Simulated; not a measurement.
**Polarisability and absorbance of two-dimensional TiSe2 (model structure)**

Aim: how much light one layer of TiSe2 (model structure) absorbs, and at which energies. The cell was made here by substitution or stacking, whether or not such a phase is known.

Method: DFT, PBE, plane-wave PAW, default files, scalar-relativistic, independent-particle optical response without local fields.

This is a report of a sequence of runs, with most program output left out.

## 1. The starting structure

The cell holds 3 atoms: 2 Se and 1 Ti. Cell: a = 3.676 Å, b = 3.676 Å, c = 29.815 Å, α = 90.0°, β = 90.0°, γ = 120.0°. All S replaced by Se in a single layer of TiS2. Vacuum lies along c. The height across the vacuum is the one that the program set for its solve, not the one typed.

## 2. Relaxation

The structure was built or cut out here, so it is relaxed before any spectrum is computed.

This step: DFT, PBE, plane-wave PAW, default files, scalar-relativistic, relaxation.

Input file input.yaml:

```yaml
crystal:
  lattice:
    - [3.67572825, 0.0, 0.0]
    - [-1.83786413, 3.18327404, 0.0]
    - [0.0, 0.0, 18.80316428]
  atoms:
    - { symbol: Se, position: [0.66666667, 0.33333333, 0.57997908] }
    - { symbol: Se, position: [0.33333333, 0.66666667, 0.42002092] }
    - { symbol: Ti, position: [0.0, 0.0, 0.50009908] }
  periodic: [true, true, false]
kpoints:
  mp_grid: { grid: [7, 7, 1] }
scf:
  occupations: { method: fermi_dirac, width: 0.05 }
hamiltonian:
  xc: pbe
  pseudopotentials: { kind: paw }
output:
  forces: true
  stress: true
relax:
  f_tol: 0.02
  max_steps: 50
  cell: {}
```

The run is started by

```
> dft run input.yaml --threads 4 --pin off --max-ram 8192MiB --backend cpu --events-out ev --progress --plain --runs-dir out
```

Run time: 10 s. Hardware: 4 threads of Arm Neoverse V1, shared host; peak memory 0.62 GiB; 38 s of CPU time.

With the open boundary the program solves in a cell lengthened to 29.8 Å along the normal; volumes below are of that cell.

Step by step:

```tsv
step	energy less that of the first step (eV)	largest force component (eV/Å)	volume (Å³)
1	0.0000	0.0959	348.87
2	-0.0768	0.1292	327.53
3	-0.0656	0.4163	321.69
4	-0.0808	0.0135	324.43
5	-0.0811	0.0022	323.08
6*	-0.0806	0.0021	323.08
```

Relaxation steps marked * repeat the geometry before them on a plane-wave basis chosen anew for their cell, so energy and pressure can jump there. Relaxation step 3 was tried and not accepted.

Forces are held to the 6 operations that the run works with; a distortion that breaks them can't arise in this run.

```tsv
cell as run	before	after	change
a (Å)	3.676	3.537	-3.8 %
b (Å)	3.676	3.537	-3.8 %
```

The atoms that moved most (Å, along periodic axes as changes of fractional coordinates times the final cell, across vacuum about the mean position):

```tsv
atom	dx	dy	dz	length
Se1	0.000	0.000	0.047	0.047
Se2	0.000	0.000	-0.046	0.046
```

The relaxed structure:

```xyz
3
Lattice="3.5373 0.0000 0.0000 -1.7686 3.0634 0.0000 0.0000 0.0000 29.8154" Properties=species:S:1:pos:R:3
Se    1.7686    1.0211   10.9525
Se    0.0000    2.0422    7.8519
Ti    0.0000    0.0000    9.4022
```

The relaxation ends with a largest force component of 0.0021 eV/Å.

## 3. Ground state and bands

The self-consistent density comes first; it also tells whether there is a gap, which decides the occupations and the need for a Drude term.

This step: DFT, PBE, plane-wave PAW, default files, scalar-relativistic, ground state.

The cell differs from the one that the last finished run ended in (c 29.815 → 18.100 Å).

Input file input.yaml:

```yaml
crystal:
  lattice:
    - [3.5372797696, 2.8e-09, 0.0]
    - [-1.7686398872, 3.0633741394, 0.0]
    - [0.0, 0.0, 18.1]
  atoms:
    - { symbol: Se, position: [0.6666666667, 0.3333333333, 0.5856533118] }
    - { symbol: Se, position: [0.3333333333, 0.6666666667, 0.4143466882] }
    - { symbol: Ti, position: [0.0, 0.0, 0.4999995189] }
kpoints:
  mp_grid: { grid: [7, 7, 1] }
  band_path:
    path:
      - [0.0, 0.0, 0.0]
      - [0.5, 0.0, 0.0]
      - [0.33333333, 0.33333333, 0.0]
      - [0.0, 0.0, 0.0]
    npoints: 20
scf:
  occupations: { method: fermi_dirac, width: 0.05 }
  n_extra_bands: 7
hamiltonian:
  xc: pbe
  pseudopotentials: { kind: paw }
output:
  forces: true
  stress: true
  populations: true
  write_bands: true
  write_density: true
  write_potential: true
  elf: true
  volumetric_format: npy
```

Wall time 2.4 s (4 threads); peak memory 0.53 GiB; 8.8 s of CPU time.

Read-outs, printed or worked out from the files:

```
free energy         : -13441.1926 eV
Fermi energy        : -0.4111 eV
electrons           : 44
symmetry operations : 12
gap on the path     : 0 eV
```

There are states at the Fermi level within the smearing, so the occupations stay smeared and the carriers get a Drude term.

Electronic bands along the path, in eV, zero at the Fermi level; # counts the bands kept:

```tsv
point	#3	#4	#5	#6	#7	#8	#9	#10
Γ	-2.13	-1.37	0.49	0.49	0.51	0.51	0.84	3.51
halfway	-2.66	-2.07	-1.01	-0.83	0.32	1.46	1.56	2.59
M	-2.61	-2.26	-1.84	-1.02	0.01	1.38	1.75	3.39
halfway	-2.69	-2.51	-2.16	-1.93	0.73	1.45	1.62	2.80
K	-3.87	-2.62	-2.22	-2.22	1.16	1.47	1.47	2.92
halfway	-2.93	-2.09	-1.74	-1.00	0.72	1.25	1.68	2.59
Γ	-2.13	-1.37	0.49	0.49	0.51	0.51	0.84	3.51
```

ELF in the ca plane at fractional y = 0.000, with atoms of Ti within 0.2 Å of it. It is the smooth field of the valence electrons, not physical close to the nuclei.

Ten even steps from '0' (0.00) to '9' (0.73), each cell a mean:
```
00000000000000000121575721210000000000000000
00000000000000013564345336642100000000000000
00000000000000257998521379986310000000000000
00000000000001479999843699998520000000000000
00000000000001369999732599998520000000000000
00000000000000136787422258874200000000000000
00000000000000001342377523421000000000000000
00000000000000000110552721100000000000000000
```
Atoms in or near the plane, at fractional coordinates: Ti at (0.50, 0.00).

Electrostatic potential energy in the ca plane at fractional y = 0.000, with atoms of Ti within 0.2 Å of it. With pseudopotentials it is smooth inside the atoms' cores, unlike the true potential.

Ten even steps from '0' (-25 eV) to '9' (5 eV), each cell a mean:
```
99999999999999999986100048999999999999999999
99999999999999999987511368899999999999999999
99999999999999999877776777789999999999999999
99999999999999998767888876689999999999999999
99999999999999998767888876789999999999999999
99999999999999999887754678899999999999999999
99999999999999999987300158999999999999999999
99999999999999999986000037999999999999999999
```
Atoms in or near the plane, at fractional coordinates: Ti at (0.50, 0.00).

## 4. Spectrum

The spectrum is a sum over vertical transitions between filled and empty bands at the fixed density, so many empty bands are needed.

This step: DFT, PBE, plane-wave PAW, default files, scalar-relativistic, independent-particle optical response without local fields.

input.yaml, the sections that differ from step 3:

```yaml
kpoints:
  mp_grid: { grid: [10, 10, 1] }
scf:
  occupations: { method: fermi_dirac, width: 0.05 }
output:
  optics:
    e_range: [0, 15]
    de: 0.05
    sigma: 0.2
    drude_damping: 0.1
    nscf_kmesh: { grid: [24, 24, 1] }
    bands: { spectra_wanted_up_to: 15 }
# crystal, hamiltonian: as in step 3
```

It took 63 s on 4 threads; peak memory 1.9 GiB.

Numbers from this step:

| Item | Value |
| --- | --- |
| strongest absorbance peak | 3.618 eV |
| peak absorbance | 15.93 % |
| bands summed | 72 |
| spectra valid up to | 21.73 eV |
| program's estimate of the k-sum error in Im epsilon | 0.06 % |
| electrons in the f-sum | 19.61 |

The absorbance of the free sheet, E ∥ x or y has structure finer than the step of the table below, so its rows give means over 0.5 eV, whole bins alone (the curve runs from 0.3 to 15 eV). Peaks (eV: height): 1.20: 14.7, 3.60: 15.9, 9.55: 14.8, 11.95: 10.3.

The absorbance of the free sheet, E ∥ x or y by photon energy; means over each step:

photon energy (eV), absorbance of the free sheet, E ∥ x or y (%) and a bar from the least value:
```
      1.0       10.2 ###################
      1.5        7.9 #############
      2.0        3.3 #
      2.5        5.4 #######
      3.0        6.5 #########
      3.5       13.7 #############################
      4.0       12.3 #########################
      4.5       12.1 #########################
      5.0        9.6 ##################
      5.5        6.8 ##########
      6.0        4.2 ###
      6.5        3.0 
      7.0        4.4 ####
      7.5        7.4 ############
      8.0        8.5 ###############
      8.5        9.9 ###################
      9.0       12.0 ########################
      9.5       14.1 ##############################
     10.0       13.0 ###########################
     10.5       11.1 ######################
     11.0        9.8 ##################
     11.5        8.7 ###############
     12.0        9.8 ##################
     12.5        7.0 ###########
     13.0        6.6 ##########
     13.5        7.0 ###########
     14.0        6.1 ########
     14.5        5.3 ######
```

The Im polarisability per area, E ∥ x or y has structure finer than the step of the table below, so its rows give means over 0.5 eV, whole bins alone (the curve runs from 0.3 to 15 eV). Peaks (eV: height): 1.15: 23.3, 3.60: 8.32.

Im polarisability per area, E ∥ x or y against photon energy; means over each step:

```tsv
photon energy (eV)	Im polarisability per area, E ∥ x or y (Å)
1.0	17.6
1.5	9.69
2.0	2.72
2.5	3.61
3.0	3.61
3.5	7.17
4.0	5.57
4.5	4.81
5.0	3.36
5.5	2.12
6.0	1.16
6.5	0.747
7.0	1.03
7.5	1.68
8.0	1.83
8.5	2.04
9.0	2.40
9.5	2.73
10.0	2.37
10.5	1.88
11.0	1.56
11.5	1.30
12.0	1.42
12.5	0.953
13.0	0.854
13.5	0.881
14.0	0.736
14.5	0.612
```

Re polarisability per area, E ∥ x or y against photon energy:

```tsv
photon energy (eV)	Re polarisability per area, E ∥ x or y (Å)
0.5	0.424
1.0	11.3
1.5	-7.10
2.0	-0.368
2.5	1.98
3.0	3.03
3.5	2.95
4.0	-1.04
4.5	-1.18
5.0	-2.24
5.5	-2.24
6.0	-1.19
6.5	-0.546
7.0	0.497
7.5	0.300
8.0	0.569
8.5	0.372
9.0	0.156
9.5	-0.315
10.0	-0.906
10.5	-1.30
11.0	-1.12
11.5	-1.10
12.0	-1.16
12.5	-1.23
13.0	-0.985
13.5	-0.948
14.0	-1.17
14.5	-0.987
15.0	-1.00
```

## 5. What came out

```yaml
gap_on_the_path: 0 eV
strongest_absorbance_peak: 3.62 eV
peak_absorbance: 15.9 %
```

What this shows: At this level (PBE, independent particles) the TiSe2 sheet is metallic or nearly so and absorbs 3.8 % of green light at normal incidence. In the base run the highest peak of the absorbance, the carriers’ rise at the lowest energies apart, is 15.9 % of normally incident light, at 3.62 eV (E ∥ x, up to 15 eV). The carriers' damping of 0.1 eV is typed, not computed; it shapes the response at the lowest energies. The run has no spin polarisation; magnetic order or correlation, untested here, could change the spectrum. In the base run the cell is 18.1 Å high, and the in-plane polarisability is (ε − 1) times that height over 4π; a run in another cell uses its own height. The Fermi-Dirac width of 0.05 eV acts as an electron temperature of 580 K in the carriers' term.

[Logs are printed without paths, hosts, clocks, repeated set-up lines and the standing remarks that a program may print on its own settings, such as how far it seeks lower states.]

[Hosts, paths, dates, database ids (printed as entryN), source tags and the programs' standing remarks are cut or masked in the printed files.]
